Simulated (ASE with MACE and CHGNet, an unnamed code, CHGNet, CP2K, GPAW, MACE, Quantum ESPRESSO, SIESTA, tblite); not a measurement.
# Running void in ZrH (64 atoms) with machine-learned potentials

How do the settings of machine-learned potentials change the result for void in ZrH (64 atoms)? A plane-wave run serves as the yardstick.

Main program and level: ASE with MACE and CHGNet; the method is named at each step.

## 1. Starting point

The cell holds 64 atoms: 32 Zr and 32 H. Its edges and angles: a = 9.728 Å, b = 9.728 Å, c = 9.896 Å, α = 90.0°, β = 90.0°, γ = 90.0°. It derives from ZrH (P4_2/mmc (measured, COD)), repeated 3×3×2. P4_2/mmc (COD entry) ZrH (cell 3.243, 3.243, 4.948, 90, 90, 90), 3 x 3 x 2 conventional cells, the 4 Zr, 4 H nearest the centre removed; not relaxed, displaced by a Gaussian of 0.02 Å. Then every atom was moved at random, 0.03 Å r.m.s. a Cartesian component (hydrogen 0.6 of that). Nearest the centre at fractional (0.547, 0.545, 0.519): H55 at 2.75 Å, H41 at 2.82 Å, Zr62 at 3.01 Å, Zr37 at 3.10 Å, H39 at 3.12 Å, H35 at 3.23 Å, Zr43 at 3.41 Å, Zr34 at 3.50 Å.

The yardstick, on the same geometry:

| Item | Value |
| --- | --- |
| method | Kohn-Sham DFT, PBE, SSSP efficiency 1.3.0 pseudopotentials, plane waves (Quantum ESPRESSO 7.5); sssp-pbe-1.3.0-efficiency, cutoffs 45/360 Ry, Γ point |
| r.m.s. force component | 0.3871 eV/Å |
| longest force | 1.804 eV/Å |
| pressure | -1.537 GPa |
| time | 2.5 min on 2 MPI ranks of Arm Neoverse V1, shared host |
| CPU time | 5 min |

## 2. MACE MP-0b3 medium potential

Method: machine-learned interatomic potential MACE MP-0b3 medium, trained on PBE(+U) plane-wave data.

Contents of run.py:

```python
import numpy as np
from ase.io import read
import mlip  # loads the published weights by name

atoms = read("structure.xyz")
atoms.calc = mlip.calc("mace-mp-0b3-medium")
energy = atoms.get_potential_energy()
forces = atoms.get_forces()
print(f"energy {energy:.6f} eV")
print("forces (eV/A)")
for i, (a, f) in enumerate(zip(atoms, forces)):
    print(f"{i:4d} {a.symbol:2s} {f[0]:10.5f} {f[1]:10.5f} {f[2]:10.5f}")
stress = -atoms.get_stress(voigt=False) * 160.21766
print("stress (GPa, compression positive)")
for row in stress:
    print(" ".join(f"{x:10.4f}" for x in row))
```

Contents of structure.xyz:

```xyz
64
Lattice="9.72840 0.00000 0.00000 0.00000 9.72840 0.00000 0.00000 0.00000 9.89600" Properties=species:S:1:pos:R:3 pbc="T T T"
Zr 0.01051 1.54292 0.00732
Zr 1.65587 0.04961 2.47172
H 9.72023 9.71955 3.73713
H 9.72509 0.00739 1.25293
Zr 9.71371 1.62367 4.96453
Zr 1.57513 0.02685 7.43506
H 9.71838 0.00749 8.64524
H 0.01644 9.68462 6.24537
Zr 0.05283 4.88405 9.88789
Zr 1.57016 3.29326 2.50972
H 0.01060 3.27876 3.68913
H 9.69328 3.19237 1.25828
Zr 9.71225 4.86994 4.94869
Zr 1.58291 3.23129 7.38281
H 0.02315 3.32128 8.64604
H 0.01226 3.23187 6.19203
Zr 0.01595 8.13985 9.88165
Zr 1.58641 6.50723 2.49864
H 9.67587 6.48787 3.72832
H 9.72451 6.47483 1.21186
Zr 9.64503 8.12584 4.98689
Zr 1.60275 6.48028 7.45723
H 0.01167 6.51628 8.61843
H 0.00671 6.50509 6.18916
Zr 3.22623 1.63904 9.86710
Zr 4.92384 0.00253 2.47905
H 3.23508 0.00496 3.71219
H 3.24121 9.71663 1.24363
Zr 3.22672 1.67611 4.94186
Zr 4.88463 0.02024 7.42398
H 3.21981 9.71702 8.68305
H 3.26660 0.01537 6.14245
Zr 3.25580 4.81176 9.87977
Zr 4.79172 3.18877 2.39740
H 3.24841 3.25123 3.75335
H 3.20726 3.21806 1.16743
Zr 4.82461 3.28100 7.42655
H 3.21893 3.21903 8.68028
H 3.23012 3.23664 6.15818
Zr 3.24724 8.08128 0.00524
H 3.22195 6.50100 3.68319
H 3.23576 6.50392 1.28905
Zr 3.27234 8.02690 4.95483
H 3.24569 6.42269 8.67345
Zr 6.45693 1.58145 0.01395
Zr 8.00219 0.00846 2.48706
H 6.54215 9.69046 3.74791
H 6.45363 9.72285 1.22582
Zr 6.52455 1.62289 4.96047
Zr 8.09325 0.04388 7.42972
H 6.46335 9.69688 8.64346
H 6.53116 0.00564 6.16689
Zr 6.55879 4.82859 9.86829
Zr 8.12292 3.24510 2.50765
H 6.48875 3.26417 3.69378
H 6.41967 3.21426 1.24699
[... 4 atom lines left out ...]
H 6.46112 6.49954 1.21454
Zr 6.50519 8.07399 5.04815
Zr 8.04033 6.56365 7.46821
H 6.53009 6.51034 8.67464
```

The run is started by

```bash
> OMP_NUM_THREADS=1 python run.py > output.txt
```

Log:

```text
energy -401.659740 eV
forces (eV/A)
   0 Zr   -0.11228    1.19730   -0.07508
   1 Zr   -0.49857   -0.22634    0.12088
   2 H    -0.06322    0.09918   -0.27270
   3 H    -0.09499   -0.17514    0.25502
   4 Zr    0.03833   -0.12445   -0.14117
   5 Zr    0.96752   -0.23633   -0.10127
   6 H    -0.06012   -0.12286    0.04106
   7 H    -0.25692    0.29680   -0.28983
   8 Zr   -0.16373   -0.23166    0.04793
   9 Zr    0.68918   -0.16510   -0.42138
  10 H    -0.21670   -0.20406    0.50513
  11 H     0.16314    0.12047   -0.27393
  12 Zr   -0.10087    0.21258    0.26666
  13 Zr    0.64191    0.02136    0.31484
  14 H    -0.10197   -0.45557    0.19699
  15 H    -0.19123    0.12855   -0.32675
  16 Zr   -0.14463   -0.38685    0.16226
  17 Zr    0.56561    0.08766   -0.01466
  18 H     0.24630    0.14612    0.25173
  19 H    -0.05055    0.25086    0.11752
  20 Zr    0.17342   -0.31724   -0.25705
  21 Zr    0.54237    0.03464   -0.21918
  22 H    -0.25311   -0.01817    0.21515
  23 H    -0.22388   -0.10656    0.06095
[...]
56 Zr   -0.40736    0.06189    0.10411
  57 H    -0.12979   -0.37190   -0.34178
  58 Zr    0.30273   -0.29239    0.27274
  59 Zr   -0.82496    0.19724   -0.36894
  60 H    -0.06216   -0.19588    0.20035
  61 Zr    0.20019   -0.11182   -0.35076
  62 Zr    0.46663   -0.19886   -0.45828
  63 H    -0.68262   -0.27756    0.08158
stress (GPa, compression positive)
    0.6204     0.0155    -0.1812
    0.0155     0.6013     0.2503
   -0.1812     0.2503    -2.0241
```

Banners, paths, timers and routine set-up lines are dropped from the logs unmarked, and long logs keep their key lines alone; longer cuts are marked.

Against the reference:

| Item | Value |
| --- | --- |
| r.m.s. force component | 0.3255 eV/Å |
| r.m.s. difference of force components | 182.3 meV/Å |
| longest difference of force vectors | 1243 meV/Å |
| force difference over r.m.s. force | 47.08 % |
| slope of forces against the reference's | 0.7427 |
| correlation of force components | 0.8833 |
| pressure | -0.2675 GPa |
| pressure difference | 1.27 GPa |

Length of the force difference by element (eV/Å):

| element | atoms | mean | most |
| --- | --- | --- | --- |
| H | 32 | 0.14 | 0.30 |
| Zr | 32 | 0.34 | 1.2 |

The surroundings of Zr46, which bears the longest force, nearest first, numbered as they follow in the input and with coordinates relative to it.

| atom | x | y | z | distance (Å) | bonds | Fx | Fy | Fz (eV/Å) |
| --- | --- | --- | --- | --- | --- | --- | --- | --- |
| Zr46 | 0.00 | 0.00 | 0.00 | 0.00 | 4 | 1.40 | -0.20 | -0.23 |
| H47 | -1.46 | -0.05 | 1.26 | 1.93 | 4 | -0.51 | -0.07 | 0.34 |
| H48 | -1.55 | -0.01 | -1.26 | 2.00 | 4 | 0.10 | -0.17 | -0.12 |
| H4 | 1.72 | 0.00 | -1.23 | 2.12 | 4 | -0.09 | -0.18 | 0.26 |
| H3 | 1.72 | -0.02 | 1.25 | 2.12 | 4 | -0.06 | 0.10 | -0.27 |
| Zr26 | -3.08 | -0.01 | -0.01 | 3.08 | 4 | -0.70 | 0.04 | 0.33 |
| Zr54 | 0.12 | 3.24 | 0.02 | 3.24 | 4 | -0.68 | -0.07 | -0.38 |
| Zr60 | 0.13 | -3.28 | 0.00 | 3.28 | 3 | -0.82 | 0.20 | -0.37 |
| Zr49 | -1.48 | 1.61 | 2.47 | 3.30 | 3 | -0.23 | 0.54 | -0.09 |

Atoms are counted from 1 here, from 0 in the log.

Forces lie 47 % from the reference's.

## 3. MACE MP-0b2 small potential

Method: machine-learned interatomic potential MACE MP-0b2 small, trained on PBE(+U) plane-wave data.

run.py: that of step 2 with these lines changed.

```diff
@@ -5,3 +5,3 @@
 atoms = read("structure.xyz")
-atoms.calc = mlip.calc("mace-mp-0b3-medium")
+atoms.calc = mlip.calc("mace-mp-0b2-small")
 energy = atoms.get_potential_energy()
```

structure.xyz is that of step 2.

Log:

```text
energy -398.856800 eV
forces (eV/A)
   0 Zr    0.00504    1.17269   -0.02233
   1 Zr   -0.45701    0.00939    0.24269
   2 H    -0.04568    0.09326   -0.17730
   3 H    -0.09142   -0.21115    0.19528
   4 Zr    0.07598   -0.05922   -0.14445
   5 Zr    1.06073   -0.04026   -0.27458
   6 H    -0.09222   -0.10271    0.05125
   7 H    -0.21537    0.25664   -0.23673
   8 Zr   -0.06411   -0.17573    0.14992
   9 Zr    0.62391   -0.14006   -0.16169
  10 H    -0.12525   -0.18545    0.22743
  11 H     0.09926    0.12904   -0.20956
  12 Zr   -0.18986    0.21503    0.38324
  13 Zr    0.70767   -0.23576    0.04748
  14 H    -0.03153   -0.25336    0.10455
  15 H    -0.19655    0.03957   -0.14177
  16 Zr    0.02459   -0.53346    0.16638
  17 Zr    0.70483    0.17684   -0.01469
  18 H     0.18188    0.17009   -0.04007
  19 H     0.05367    0.14357    0.10413
  20 Zr    0.13960   -0.54553   -0.19941
  21 Zr    0.85482    0.04963   -0.32913
  22 H    -0.24416   -0.04473    0.12146
  23 H    -0.09966   -0.05208    0.25997
[...]
56 Zr   -0.77207   -0.22931   -0.21509
  57 H    -0.19061   -0.30290   -0.31166
  58 Zr   -0.03863   -0.62605    0.25786
  59 Zr   -1.17636    0.19174   -0.31849
  60 H    -0.20623   -0.15087    0.25729
  61 Zr    0.23379   -0.63864   -0.32833
  62 Zr    0.04549   -0.06871   -0.43227
  63 H    -0.82244   -0.20520    0.02974
stress (GPa, compression positive)
    0.7334     0.0309    -0.1920
    0.0309     0.9473     0.1333
   -0.1920     0.1333     2.6067
```

Compared with the plane-wave run:

```
r.m.s. force component                  : 0.3524 eV/Å
r.m.s. difference of force components   : 203.9 meV/Å
longest difference of force vectors     : 1106 meV/Å
force difference over r.m.s. force      : 52.68 %
slope of forces against the reference's : 0.7755
correlation of force components         : 0.852
pressure                                : 1.429 GPa
pressure difference                     : 2.966 GPa
```

Against the first run (47 %), the force difference from the reference is 53 %.

## 4. CHGNet r2SCAN potential

Method: machine-learned interatomic potential CHGNet r2SCAN, trained on r2SCAN plane-wave data.

run.py: that of step 3 with these lines changed.

```diff
@@ -5,3 +5,3 @@
 atoms = read("structure.xyz")
-atoms.calc = mlip.calc("mace-mp-0b2-small")
+atoms.calc = mlip.calc("chgnet-r2scan")
 energy = atoms.get_potential_energy()
```

structure.xyz is that of step 3.

Log:

```text
CHGNet vr2scan initialized with 412,525 parameters
CHGNet will run on cpu
energy -866.682800 eV
forces (eV/A)
   0 Zr   -0.00242    0.41423   -0.02633
   1 Zr   -0.03904   -0.05244    0.17013
   2 H    -0.01796    0.03937   -0.09282
   3 H    -0.05375   -0.07038    0.12925
   4 Zr   -0.02027   -0.06253   -0.06289
   5 Zr    0.46810   -0.06819   -0.15160
   6 H    -0.05237   -0.03949    0.01514
   7 H    -0.11102    0.07959   -0.16070
   8 Zr   -0.00213    0.02727    0.05841
   9 Zr    0.29779    0.08773   -0.07283
  10 H    -0.05659   -0.05180    0.12355
  11 H     0.08307    0.01078   -0.13803
  12 Zr   -0.00563    0.12181    0.07908
  13 Zr    0.28902    0.06568    0.05281
  14 H    -0.03361   -0.17551    0.07339
  15 H    -0.04995    0.01421   -0.07230
  16 Zr   -0.02955   -0.24631    0.09789
  17 Zr    0.51996    0.03512    0.07144
  18 H     0.08994    0.03656    0.15562
  19 H    -0.04960    0.08375   -0.03062
  20 Zr    0.03785   -0.11746   -0.11254
  21 Zr    0.37674   -0.00458   -0.09638
  22 H    -0.13580    0.00707    0.11256
  23 H    -0.04917   -0.05518    0.01917
[...]
56 Zr   -0.25776    0.07003   -0.02566
  57 H     0.00472   -0.19888   -0.15112
  58 Zr    0.03693   -0.42552    0.16314
  59 Zr   -0.37695    0.04974   -0.17397
  60 H     0.05695    0.01274   -0.01425
  61 Zr    0.12477   -0.08133   -0.14390
  62 Zr    0.05303   -0.02299   -0.22094
  63 H    -0.19457   -0.05698    0.07293
stress (GPa, compression positive)
   -2.6354     0.0291    -0.1019
    0.0291    -2.5267     0.1304
   -0.1019     0.1304    -1.8167
```

Against the reference:

* r.m.s. force component: 0.147 eV/Å
* r.m.s. difference of force components: 273.3 meV/Å
* longest difference of force vectors: 1278 meV/Å
* force difference over r.m.s. force: 70.61 %
* slope of forces against the reference's: 0.3229
* correlation of force components: 0.8502
* pressure: -2.326 GPa
* pressure difference: -0.7893 GPa

Against the first run (47 %), the force difference from the reference is 71 %; this potential was trained at another functional than the reference's, which explains only part of so large a difference.

## 5. Side by side

Differences are against the plane-wave reference, forces as r.m.s. over components; share is that over the reference's r.m.s. force, slope the least-squares factor from reference forces to these. Total energies of different programs have different zeros and aren't compared.

| run | Δ force, r.m.s. (meV/Å) | share (%) | slope | Δ pressure (GPa) | cores | CPU time | memory (GiB) |
| --- | --- | --- | --- | --- | --- | --- | --- |
| reference | - | - | - | - | 2 | 5 min | 2.0 |
| MACE MP-0b3 medium potential | 182 | 47.1 | 0.743 | 1.27 | 1 | - | - |
| MACE MP-0b2 small potential | 204 | 52.7 | 0.775 | 2.97 | 1 | - | - |
| CHGNet r2SCAN potential | 273 | 70.6 | 0.323 | -0.789 | 1 | - | - |

CPU time is summed over cores on a shared host, where runs went side by side, so it is rough. Memory under MPI is the largest rank's times the ranks.

## 6. Results

```yaml
nearest_in_forces: MACE MP-0b3 medium potential, 47 %
```

What this shows: Machine-learned potentials differ by 47 % (MACE MP-0b3 medium potential) to 71 % (CHGNet r2SCAN potential); they were trained on other programs' data, some at another functional. Among those trained on PBE data the slope goes as low as 0.74, with a correlation of 0.88, so directions differ as well as sizes. The reference's pressure holds the uncorrected Pulay stress of its 45 Ry basis, so small pressure differences, and their order, may be the reference's own error. Machine-learned potentials mimic data converged in k, so the reference's own k-point error enters their differences. The reference's pressure of -1.5 GPa belongs to a cell and atoms that aren't relaxed at this level. The runs have no spin polarisation, so any moments at edges, vacancies or dangling bonds can't form. The electronic-structure runs sample only Γ, in a cell whose shortest periodic width is 10 Å, which is coarse for a cell with partly filled levels.

[Also dropped from logs without a mark: logging warnings of Python, and SIESTA's first energy breakdown and zero terms.]

[Logs are printed without paths, hosts, clocks, repeated set-up lines and the standing remarks that a program may print on its own settings, such as how far it seeks lower states.]

[Hosts, paths, dates, database ids (printed as entryN), source tags and the programs' standing remarks are cut or masked in the printed files.]
